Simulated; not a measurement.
Te2Pd (layers cut from the bulk crystal), computed twice by G0W0.

The cell holds 3 atoms: 2 Te and 1 Pd. Cell: a = 3.973 Å, b = 3.973 Å, c = 28.800 Å, α = 90.0°, β = 90.0°, γ = 120.0°. It derives from Te2Pd. Vacuum lies along c.

```xyz
3
Lattice="3.9733 0.0000 0.0000 -1.9866 3.4410 0.0000 0.0000 0.0000 28.8000" Properties=species:S:1:pos:R:3
Te    1.9866    1.1470   13.0003
Pd    0.0000    0.0000   14.4000
Te    0.0000    2.2940   15.7997
```

The structure was relaxed with PBE-D3(BJ). The runs that relaxed it are not among those shown. Spin-orbit coupling is left out unless a run names it. PAW set soft_2, made with PBE.

The first (start PBE, 6×6×1 mesh, 468 empty bands, screening to 65 eV; 4 threads of Arm Neoverse V1, shared host) gave, on its mesh: starting gap 0.42 eV, G0W0 gap 0.83 eV, mean of 1 + 4πα/V (set by the cell height) 8.64, 3.8 min.

The second gave: starting gap 0.42 eV, G0W0 gap 0.74 eV, mean of 1 + 4πα/V (set by the cell height) 8.85, 53 s.

Question: What was changed in the input? Choose among start, files, mesh, bands and cutoff, frequency model or another key.

Changed: empty bands from 468 to 193 and screening cutoff (eV) from 65.0 to 36. The starting gap stayed, which rules out the functional and points to the GW step. Other changes could give like numbers; this is the one that was made.

Limits: not at the basis limit; coarse mesh for a sheet; no spin polarisation; d states lean on the start; no spin-orbit coupling.

[Paths, hosts, dates, memory and timing lines, banners, echoed tables and standing remarks are left out of the program output.]

[Logs are printed without paths, hosts, clocks, repeated set-up lines and the standing remarks that a program may print on its own settings, such as how far it seeks lower states.]

[Runs of the session that timed out or met a known fault of the program may be left out.]

[Cells called generated may have been cut or substituted from an entry of the Crystallography Open Database or the Materials Project.]

[Hosts, paths, dates, database ids (printed as entryN), source tags and the programs' standing remarks are cut or masked in the printed files.]
